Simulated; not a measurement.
# Si3N4 (P6_3/m): V_N, q = 0, part 2 of 2

One charge state (0) of a vacancy in Si3N4 (P6_3/m), run in a cell of 126 host atoms with 1 N taken out.

Plane-wave PAW DFT, PBEsol and HSE06; relaxation and single points of a defect supercell.

So far. Step 3 (Single point): The largest moments in the atoms' spheres: Si59 0.08, N66 0.04, N124 0.04, N115 0.04, N41 0.03, Si56 0.03 μB.

## Step 4: Single point

Level of this step: plane-wave PAW DFT, PBEsol; single point of a supercell; PAW set soft_1.

This run also reports how far each state near the gap is spread, and the spin density at the nuclei.

The sampling is now one point at (¼, ¼, ¼).

File q0_M1.quarter/input.yaml:

```yaml
crystal:
  checkpoint: "../q0_M1.relax.run"
  host: checkpoint
basis:
  ecutwfc: 420
  xc_grid: 2
hamiltonian:
  xc: pbesol
  pseudopotentials: { kind: paw, paw: { folder: soft_1 }, xc_functional: pbe }
kpoints:
  mp_grid: { grid: [1, 1, 1], shift: [0.25, 0.25, 0.25] }
magnetization:
  spin_polarized: true
  initial_magnetization: 1
  spin_locking: { lock_magnetization: hard }
scf:
  occupations: { method: fixed }
  max_iter: 100
output:
  forces: true
  charged_corrections:
    epsilon: [4.29, 4.29, 4.37]
    static_epsilon: [8.29, 8.29, 8.25]
    defect_position: [0.576408, 0.453209, 0.583333]
  eigenvalues: true
  eigenstates: { localisation: true }
  efg: {}
checkpoint:
  read: "../q0_M1.relax.run"
  write: "../q0_M1.quarter.run"
  compress: false
  write_wavefunctions: false
  write_every: 100000
```

Command:

```console
$ dft run input.yaml --threads 32 --pin off --max-ram 84787MiB --backend cuda --events-out ev --progress --plain --runs-dir out --max-vram 78GiB
```

Numbers of over 12 decimals in the logs are rounded to 6 here.

What it wrote:

```text
[...]
GPU FFT provider: cuFFT
GPU libraries: cuBLAS 13.8.1, cuFFT 12.4.0, cuSOLVER 12.3.2
[...]
Crystal: 125 atoms, lattice volume = 1318.627 Å³
Basis set: ecut = 420 eV, 25805 PW (Γ), exchange–correlation on 180×180×120 points (8 copies of the dense FFT grid, shifted against one another)
Bands: 411, of which v1, the nominal top of the filled ones, is band 286 counted from 1 (285 counted from 0)
Symmetry: 1 space group operations
[...]
k-points: 1
[...]
GPU buffer pool allocated for 486000 grid points (all kernels)
[...]
SCF iter   1: F=—  HF=-60580.455094 eV  |Δ(HF+E_count)|=         —  Δρ=8.24e-7 (↑7.94e-7 ↓8.24e-7)  dr2=3.74e-8  dr2_m=2.85e-10  M=1.000 μB ∫|m|=1.070 μB  Hψ=1920
[...]
SCF iter   2: F=-60580.455094 eV  HF=-60580.455094 eV  |Δ(HF+E_count)|=   2.10e-9  Δρ=4.86e-7 (↑4.72e-7 ↓4.86e-7)  dr2=1.46e-8  dr2_m=1.61e-10  M=1.000 μB ∫|m|=1.070 μB  Hψ=1735
SCF 1 converged in 2 iterations: F = -60580.455094 eV  dr2 = 1.46e-8
[...]
SCF converged after 2 iterations
Magnetization: 1.0000 μB (286.0000 up, 285.0000 down)
Absolute magnetization: 1.0718 μB (∫|ρ↑−ρ↓|, with the PAW one-centre terms)
[...]
Per-site moments (μB) at R_I (Å): [(0.000104221, 0.714421), (1.9735186620826994e-5, 0.714649), (1.3924168720281287e-6, 0.714966), [... 6 left out ...]
Free energy (F): -60580.455094 eV
[...]
Internal energy: -60580.455094 eV  (E = F + TS)
E sigma→0 (E₀):  -60580.455094 eV
Fermi energy:    9.562816 (↑ 9.562816, ↓ 7.829228) eV
[...]
--- Forces (eV/Å), atoms counted from 1 ---
  atom   1  Si     0.00151797     0.00241623    -0.00019920
  atom   2  Si    -0.00229007    -0.00282263     0.00012952
  [... 4 atoms left out ...]
  [... 119 more lines of this table ...]
  max |Σ_I F_I| component: 3.60e-5 eV/Å
--- PAW observables at the nuclei: V_zz in 10²¹ V/m², potentials from the cell's mean, atoms counted from 1 ---
  [...]
--- Band table (eV) ---
[...]
```

It took 4.2 s on 1 × NVIDIA GB200 with 32 threads of Arm Neoverse V2, shared host; peak memory 2 GiB.

From eigenstates.tsv, first k-point; energies on the run's zero. The participation number counts the atoms that a state is spread over, of 125; bands count from 0.

| spin | band | energy (eV) | occupation | participation | largest share on | share |
| --- | --- | --- | --- | --- | --- | --- |
| down | 279 | 7.534 | 1.00 | 40.0 | N24 | 0.10 |
| down | 280 | 7.562 | 1.00 | 63.5 | N64 | 0.03 |
| down | 281 | 7.693 | 1.00 | 29.2 | N103 | 0.08 |
| down | 282 | 7.710 | 1.00 | 29.4 | N61 | 0.06 |
| down | 283 | 7.767 | 1.00 | 74.1 | N104 | 0.03 |
| down | 284 | 7.829 | 1.00 | 56.9 | N65 | 0.04 |
| down | 285 | 10.334 | 0.00 | 6.9 | Si59 | 0.31 |
| down | 286 | 11.398 | 0.00 | 8.9 | Si100 | 0.21 |
| down | 287 | 12.065 | 0.00 | 16.4 | Si56 | 0.17 |
| down | 288 | 12.610 | 0.00 | 97.3 | Si46 | 0.02 |
| down | 289 | 12.680 | 0.00 | 103.2 | Si10 | 0.02 |
| up | 280 | 7.555 | 1.00 | 61.1 | N64 | 0.03 |
| up | 281 | 7.676 | 1.00 | 28.8 | N103 | 0.09 |
| up | 282 | 7.708 | 1.00 | 28.4 | N105 | 0.06 |
| up | 283 | 7.761 | 1.00 | 75.3 | N104 | 0.02 |
| up | 284 | 7.822 | 1.00 | 55.3 | N65 | 0.04 |
| up | 285 | 9.563 | 1.00 | 7.1 | Si59 | 0.30 |
| up | 286 | 11.204 | 0.00 | 9.0 | Si100 | 0.21 |
| up | 287 | 11.916 | 0.00 | 14.3 | Si56 | 0.18 |
| up | 288 | 12.602 | 0.00 | 99.3 | Si57 | 0.02 |
| up | 289 | 12.664 | 0.00 | 105.0 | Si52 | 0.02 |
| up | 290 | 12.699 | 0.00 | 97.6 | Si86 | 0.02 |

Under PBEsol at one point at (¼, ¼, ¼), the highest filled state is spin up, spread over 7 of 125 atoms, and the lowest empty one, 0.77 eV above it, is spin down, spread over 7 of 125 atoms.

The largest moments in the atoms' spheres: Si59 0.09, N66 0.04, N115 0.04, N81 0.03, N124 0.03, Si56 0.03 μB.

Isotropic hyperfine couplings from the contact spin densities (Fermi contact term with core polarisation, no dipolar part), the largest:

| atom | isotope | distance from the centre (Å) | contact spin density (e/Å³) | A (MHz) |
| --- | --- | --- | --- | --- |
| Si59 | 29Si | 1.79 | 5.01 | -659.2 |
| Si56 | 29Si | 1.61 | 1.29 | -170.3 |
| Si100 | 29Si | 1.56 | 0.653 | -86.0 |
| Si17 | 29Si | 4.46 | 0.339 | -44.6 |
| Si12 | 29Si | 4.44 | 0.180 | -23.7 |
| N124 | 14N | 2.94 | 0.412 | 19.7 |
| N81 | 14N | 2.85 | 0.340 | 16.3 |
| N115 | 14N | 2.89 | 0.308 | 14.8 |
| N41 | 14N | 2.93 | 0.305 | 14.6 |
| N66 | 14N | 2.93 | 0.255 | 12.2 |

## Step 5: Single point

Defect states can disperse in a cell of this size, so the energy is taken again at a 2×2×2 shifted mesh, on the relaxed structure.

The sampling is now a 2×2×2 shifted mesh.

q0_M1.mesh/input.yaml, as its differences from q0_M1.quarter/input.yaml of step 4:

```diff
@@ -10,3 +10,3 @@
 kpoints:
-  mp_grid: { grid: [1, 1, 1], shift: [0.25, 0.25, 0.25] }
+  mp_grid: { grid: [2, 2, 2], shift: [0.5, 0.5, 0.5] }
 magnetization:
@@ -25,7 +25,5 @@
   eigenvalues: true
-  eigenstates: { localisation: true }
-  efg: {}
 checkpoint:
   read: "../q0_M1.relax.run"
-  write: "../q0_M1.quarter.run"
+  write: "../q0_M1.mesh.run"
   compress: false
```

What it wrote:

```text
[...]
GPU FFT provider: cuFFT
GPU libraries: cuBLAS 13.8.1, cuFFT 12.4.0, cuSOLVER 12.3.2
[...]
Crystal: 125 atoms, lattice volume = 1318.627 Å³
Basis set: ecut = 420 eV, 25805 PW (Γ), exchange–correlation on 180×180×120 points (8 copies of the dense FFT grid, shifted against one another)
Bands: 411, of which v1, the nominal top of the filled ones, is band 286 counted from 1 (285 counted from 0)
Symmetry: 1 space group operations
[...]
k-points: 4 of 8 (time reversal used)
[...]
GPU buffer pool allocated for 486000 grid points (all kernels)
[...]
SCF iter   5: F=-60580.456654 eV  HF=-60580.456654 eV  |Δ(HF+E_count)|=   3.23e-8  Δρ=2.49e-7 (↑2.46e-7 ↓2.49e-7)  dr2=4.56e-9  dr2_m=2.08e-11  M=1.000 μB ∫|m|=1.069 μB  Hψ=7279
SCF 1 converged in 5 iterations: F = -60580.456654 eV  dr2 = 4.56e-9
[...]
SCF converged after 5 iterations
Magnetization: 1.0000 μB (286.0000 up, 285.0000 down)
Absolute magnetization: 1.0713 μB (∫|ρ↑−ρ↓|, with the PAW one-centre terms)
[...]
Per-site moments (μB) at R_I (Å): [(0.000106127, 0.714421), (2.53898466905063e-5, 0.714649), (2.0140972434588295e-6, 0.714966), [... 6 left out ...]
Free energy (F): -60580.456654 eV
[...]
Internal energy: -60580.456654 eV  (E = F + TS)
E sigma→0 (E₀):  -60580.456654 eV
Fermi energy:    9.561690 (↑ 9.561690, ↓ 7.932118) eV
[...]
--- Forces (eV/Å), atoms counted from 1 ---
  atom   1  Si     0.00172673     0.00294143    -0.00051228
  atom   2  Si    -0.00028341    -0.00426339    -0.00090986
  [... 4 atoms left out ...]
  [... 119 more lines of this table ...]
  max |Σ_I F_I| component: 5.93e-6 eV/Å
--- Band table (eV; the first three rows and the last of 8) ---
[...]
```

Wall time 3.8 s (1 × NVIDIA GB200 with 32 threads); peak memory 1.7 GiB; 19 s of CPU time.

Under PBEsol at a 2×2×2 shifted mesh the largest force component on this structure is 0.01 eV/Å. Filled and empty levels lie 0.77 eV apart.

The largest moments in the atoms' spheres: Si59 0.09, N66 0.04, N115 0.04, N81 0.03, N124 0.03, Si56 0.03 μB.

## Step 6: Single point, HSE06

Exact exchange opens the gap and lessens the self-interaction that spreads bound carriers; this run is a single point, since a relaxation would cost many times more. This run also reports how far each state near the gap is spread, and the spin density at the nuclei.

The sampling is now the zone centre alone.

File q0_M1.hyb/input.yaml:

```yaml
crystal:
  checkpoint: "../q0_M1.relax.run"
  host: checkpoint
basis:
  ecutwfc: 420
  xc_grid: 2
hamiltonian:
  xc: hse06
  pseudopotentials: { kind: paw, paw: { folder: soft_1 } }
kpoints:
  mp_grid: { grid: [1, 1, 1] }
magnetization:
  spin_polarized: true
  initial_magnetization: 1
  spin_locking: { lock_magnetization: hard }
scf:
  occupations: { method: fixed }
  max_iter: 100
output:
  forces: true
  charged_corrections:
    epsilon: [4.29, 4.29, 4.37]
    static_epsilon: [8.29, 8.29, 8.25]
    defect_position: [0.576408, 0.453209, 0.583333]
  eigenvalues: true
  eigenstates: { localisation: true }
  efg: {}
checkpoint:
  read: "../q0_M1.relax.run"
  write: "../q0_M1.hyb.run"
  compress: false
  write_wavefunctions: false
  write_every: 100000
```

What it wrote:

```text
[...]
Warning: checkpoint.read: hamiltonian.xc differs: saved pbesol, current hse06; the SCF iterates under this deck's functional from the saved state
[...]
exact exchange: scf.exx.singularity resolves to wigner_seitz, which cuts the screened interaction at the faces of the exchange supercell's Wigner-Seitz cell, so that each pair interacts once, at the shortest of its separations (the periodic images that this [...]
[...]
davidson cushion auto → on  (no smearing: the cushion is to keep the highest requested band from converging to the state above it; pin scf.eigensolver.cushion to override)
[...]
Crystal: 125 atoms, lattice volume = 1318.627 Å³
Basis set: ecut = 420 eV, 25805 PW (Γ), exchange–correlation on 180×180×120 points (8 copies of the dense FFT grid, shifted against one another)
Bands: 411, of which v1, the nominal top of the filled ones, is band 286 counted from 1 (285 counted from 0)
[...]
hybrid SCF converged: 2 outer / 14 inner (+6 warm-up), last move |dexx| = 2.53e-6 eV, tail = 1.10e-8 eV
Magnetization: 1.0000 μB (286.0000 up, 285.0000 down)
Absolute magnetization: 1.1356 μB (∫|ρ↑−ρ↓|, with the PAW one-centre terms)
[...]
Per-site moments (μB) at R_I (Å): [(7.296668111748512e-5, 0.714421), (7.4279227002481055e-6, 0.714649), (-5.793156915241261e-6, 0.714966), [... 6 left out ...]
Free energy (F): -61753.962715 eV
[...]
Internal energy: -61753.962715 eV  (E = F + TS)
E sigma→0 (E₀):  -61753.962715 eV
Fermi energy:    9.114048 (↑ 9.114048, ↓ 7.013922) eV
[...]
--- Forces (eV/Å), atoms counted from 1 ---
  atom   1  Si    -0.03900480     0.03081216    -0.00941813
  atom   2  Si    -0.06592364     0.02821493     0.00687794
  [... 4 atoms left out ...]
  [... 119 more lines of this table ...]
  max |Σ_I F_I| component: 1.99e-5 eV/Å
[...]
--- Band table (eV) ---
[...]
```

It took 25 s on 1 × NVIDIA GB200 with 32 threads; peak memory 2.5 GiB; 2.9 min of CPU time.

Under HSE06 at the zone centre alone the largest force component on this structure is 0.47 eV/Å, so it isn't at rest in these settings.

Under HSE06 at the zone centre alone, the highest filled state is spin up, spread over 7 of 125 atoms, and the lowest empty one, 1.96 eV above it, is spin down, spread over 6 of 125 atoms.

The largest moments in the atoms' spheres: Si59 0.09, N66 0.04, N124 0.04, N115 0.04, N41 0.04, Si56 0.03 μB.

Isotropic hyperfine couplings from the contact spin densities (Fermi contact term with core polarisation, no dipolar part), the largest:

| atom | isotope | distance from the centre (Å) | contact spin density (e/Å³) | A (MHz) |
| --- | --- | --- | --- | --- |
| Si59 | 29Si | 1.79 | 5.04 | -664.0 |
| Si56 | 29Si | 1.61 | 1.69 | -222.8 |
| Si12 | 29Si | 4.44 | 0.178 | -23.4 |
| N81 | 14N | 2.85 | 0.405 | 19.4 |
| N115 | 14N | 2.89 | 0.360 | 17.2 |

## Step 7: Single point

Exact exchange opens the gap and lessens the self-interaction that spreads bound carriers; this run is a single point, since a relaxation would cost many times more.

The sampling is now one point at (¼, ¼, ¼).

q0_M1.hybq/input.yaml, as its differences from q0_M1.hyb/input.yaml of step 6:

```diff
@@ -10,3 +10,3 @@
 kpoints:
-  mp_grid: { grid: [1, 1, 1] }
+  mp_grid: { grid: [1, 1, 1], shift: [0.25, 0.25, 0.25] }
 magnetization:
@@ -25,7 +25,5 @@
   eigenvalues: true
-  eigenstates: { localisation: true }
-  efg: {}
 checkpoint:
   read: "../q0_M1.relax.run"
-  write: "../q0_M1.hyb.run"
+  write: "../q0_M1.hybq.run"
   compress: false
```

What it wrote:

```text
[...]
Warning: kpoints.mp_grid.shift: disabling space-group detection — at a shift other than 0 and half a step a hybrid functional's run that is held to the crystal's symmetry can end above its lowest state, and by default nothing tells of it, so the full k-mesh [...]
[...]
Crystal: 125 atoms, lattice volume = 1318.627 Å³
Basis set: ecut = 420 eV, 25805 PW (Γ), exchange–correlation on 180×180×120 points (8 copies of the dense FFT grid, shifted against one another)
Bands: 411, of which v1, the nominal top of the filled ones, is band 286 counted from 1 (285 counted from 0)
Symmetry: 1 space group operations
k-points: 1
[...]
SCF iter   5: F=-61727.073237 eV  HF=-61727.073280 eV  |Δ(HF+E_count)|=   3.25e-4  Δρ=2.82e-5 (↑2.82e-5 ↓2.82e-5)  dr2=6.56e-5  dr2_m=9.09e-7  M=1.000 μB ∫|m|=1.084 μB  Hψ=2207
[...]
SCF iter   8: F=-61756.541429 eV  HF=-61756.541429 eV  |Δ(HF+E_count)|=  5.53e-10  Δρ=8.28e-8 (↑7.92e-8 ↓8.28e-8)  dr2=4.28e-10  dr2_m=1.15e-11  M=1.000 μB ∫|m|=1.125 μB sched 1.00e-12)  Hψ=2188
SCF 3 converged in 8 iterations: F = -61756.541429 eV  dr2 = 4.28e-10
[...]
Magnetization: 1.0000 μB (286.0000 up, 285.0000 down)
Absolute magnetization: 1.1281 μB (∫|ρ↑−ρ↓|, with the PAW one-centre terms)
[...]
Per-site moments (μB) at R_I (Å): [(6.294466441834265e-5, 0.714421), (8.678387161820099e-6, 0.714649), (-1.932584499623701e-6, 0.714966), [... 6 left out ...]
Free energy (F): -61756.541429 eV
[...]
Internal energy: -61756.541429 eV  (E = F + TS)
E sigma→0 (E₀):  -61756.541429 eV
Fermi energy:    8.962729 (↑ 8.962729, ↓ 6.990375) eV
[...]
--- Forces (eV/Å), atoms counted from 1 ---
  atom   1  Si    -0.03533841    -0.02831237    -0.01020578
  atom   2  Si    -0.04104359    -0.02411482    -0.00116586
  [... 4 atoms left out ...]
  [... 119 more lines of this table ...]
  max |Σ_I F_I| component: 1.63e-5 eV/Å
--- Band table (eV) ---
[...]
```

It took 27 s on 1 × NVIDIA GB200 with 32 threads; peak memory 3.7 GiB; 94 s of CPU time.

Under HSE06 at one point at (¼, ¼, ¼) the largest force component on this structure is 0.38 eV/Å, so it isn't at rest in these settings. Filled and empty levels lie 1.94 eV apart, against 0.77 eV under PBEsol at the same k-points.

The largest moments in the atoms' spheres: Si59 0.09, N66 0.05, N115 0.04, N81 0.03, N124 0.03, N41 0.03 μB.

From the caveats of place-levels on the HSE06 run of this state at one point at (¼, ¼, ¼), each cut to its opening words:

- charge 0 (1 μB): its energy less the host's errs by more the larger the cell: their exchange is not summed between the same points
- charge 0 (1 μB): flagged: stability check not made

## Step 8: Outcome

| Property | Result |
| --- | --- |
| charge | 0 |
| total moment | 1.00 μB, locked in the input |
| energy gained in the first finished relaxation of this state as set up | 3.63 eV, from the randomly displaced start |
| largest displacement from the ideal sites (PBEsol) | 0.22 Å |
| atoms nearest to the centre (PBEsol) | Si 1.56, Si 1.61, Si 1.79, N 2.63, N 2.70, N 2.73, N 2.74 Å |
| largest moment in an atom's sphere (PBEsol, zone centre alone) | 0.08 μB on Si59, 1.8 Å from the centre |
| highest filled state at the first k-point (PBEsol, one point at (¼, ¼, ¼)) | spin up, spread over 7 of 125 atoms |
| lowest empty state at the first k-point (PBEsol, one point at (¼, ¼, ¼)) | 0.77 eV above it, spin down, spread over 7 of 125 atoms |
| largest moment in an atom's sphere (PBEsol, one point at (¼, ¼, ¼)) | 0.09 μB on Si59, 1.8 Å from the centre |
| largest contact hyperfine coupling (PBEsol, one point at (¼, ¼, ¼)) | -659 MHz (29Si, Si59) |
| largest moment in an atom's sphere (PBEsol, 2×2×2 shifted mesh) | 0.09 μB on Si59, 1.8 Å from the centre |
| highest filled state at the first k-point (HSE06, zone centre alone) | spin up, spread over 7 of 125 atoms |
| lowest empty state at the first k-point (HSE06, zone centre alone) | 1.96 eV above it, spin down, spread over 6 of 125 atoms |
| largest moment in an atom's sphere (HSE06, zone centre alone) | 0.09 μB on Si59, 1.8 Å from the centre |
| largest moment in an atom's sphere (HSE06, one point at (¼, ¼, ¼)) | 0.09 μB on Si59, 1.8 Å from the centre |

In words: At charge 0 the cell relaxes by 3.63 eV from its start (a figure that depends in part on that start) in its first finished relaxation; after the last one (PBEsol) atoms stand up to 0.22 Å from the ideal sites; at the first k-point (PBEsol, one point at (¼, ¼, ¼)) the highest filled state is spread over 7 of 125 atoms and the lowest empty one lies 0.77 eV above it. place-levels (HSE06) holds charge 0 at 1 μB, and puts (+1/0) at 2.49 eV above the valence top, with a gap of 5.78 eV. The energy fell by 3.629 eV from the randomly displaced start; against the sites as typed, Si100 ends farthest off, by 0.22 Å, once the mean shift is taken out. Under PBEsol at the zone centre alone the largest force component on this structure is 0.22 eV/Å, so it isn't at rest in these settings. Under HSE06 at the zone centre alone the largest force component on this structure is 0.47 eV/Å, so it isn't at rest in these settings. What this leaves open (PBEsol results): one k-point off the zone centre stands for the whole zone; the images are only 8.7 Å apart; PBEsol makes the gap too small and tends to spread out bound carriers.

[Logs are printed without paths, hosts, clocks, repeated set-up lines and the standing remarks that a program may print on its own settings, such as how far it seeks lower states.]

[Hosts, paths, dates, database ids (printed as entryN), source tags and the programs' standing remarks are cut or masked in the printed files.]

[A defect's name tells the site on which it was built; relaxed atoms can leave that site.]

[For some hosts the program warned that the k-mesh of the response run may be too coarse for force constants and the static dielectric constant; such warnings are not shown here.]
